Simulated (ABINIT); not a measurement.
CdS (Hawleyite), treated twice.

The structure is cubic, space group F-43m (No. 216). Conventional cell: a = 5.916 Å, b = 5.916 Å, c = 5.916 Å, α = 90.00°, β = 90.00°, γ = 90.00°. Nearest to Cd lie 4 S at 2.56 Å. Nearest to S lie 4 Cd at 2.56 Å. Farther neighbours and most contacts between anions are not listed.

```cif
data_structure
_symmetry_space_group_name_H-M 'P 1'
_symmetry_Int_Tables_number 1
_cell_length_a 4.1835
_cell_length_b 4.1835
_cell_length_c 4.1835
_cell_angle_alpha 60.000
_cell_angle_beta 60.000
_cell_angle_gamma 60.000
_cell_volume 51.77
loop_
_atom_site_label
_atom_site_type_symbol
_atom_site_fract_x
_atom_site_fract_y
_atom_site_fract_z
_atom_site_occupancy
Cd1 Cd 0.00000 0.00000 0.00000 1
S2 S 0.25000 0.25000 0.25000 1
```

 The runs that relaxed it are not among those shown.

The first (ABINIT, G0W0 on PBE, norm-conserving files, 4×4×4 mesh, 148 bands, screening to 163.3 eV, Godby-Needs plasmon pole) moved the gap on the mesh from 1.05 eV to 1.98 eV.

Q: What gap does the second give (ABINIT, evGW0 on PBE, norm-conserving files, 4×4×4 mesh, 148 bands, screening to 163.3 eV, Godby-Needs plasmon pole, carried to self-consistency)?

2.14 eV, that is +0.16 eV from the first. Updating the levels in G widens the gap a little.

The 4×4×4 mesh is coarse for this cell, which bears on the long-range parts of exchange and screening.

The many-body steps are scalar-relativistic: spin-orbit coupling is not in them.

Wall times in the study that this comes from, which may hold more runs than are used here (ABINIT, PBE, CdS, 2 atoms, cutoff 47 Ha), all on 4 MPI ranks of Arm Neoverse V1, shared host:

| run | k-mesh | bands | screening cutoff | frequencies | runs | wall time |
| --- | --- | --- | --- | --- | --- | --- |
| SCF | 6×6×6 | – | – | – | 1 | 22 s |
| states at fixed density | 4×4×4 | 162 | – | – | 1 | 77 s |
| screening | 4×4×4 | 148 | 6 Ha | plasmon pole | 1 | 78 s |
| G0W0 self-energy | 4×4×4 | 148 | 6 Ha | plasmon pole | 1 | 11 s |
| evGW0 self-energy, one cycle | 4×4×4 | 148 | 6 Ha | plasmon pole | 3 | 6.6 min each |

Each time is that of one step. Some steps read the files of earlier runs, which need not all be listed here.

[Paths, hosts, dates, memory and timing lines, banners, echoed tables and standing remarks are left out of the program output.]

[Logs are printed without paths, hosts, clocks, repeated set-up lines and the standing remarks that a program may print on its own settings, such as how far it seeks lower states.]

[Runs of the session that timed out or met a known fault of the program may be left out.]

[Hosts, paths, dates, database ids (printed as entryN), source tags and the programs' standing remarks are cut or masked in the printed files.]

[G0W0 gaps are taken among the corrected bands and points alone; a level outside them can change the order at an edge.]

[Where the unnamed code stands beside ABINIT at settings called matched, ABINIT's density can come from a denser mesh and the files from another edition; pairs whose starting gaps differed by over 0.03 eV were left out, so agreement reads better than it is.]
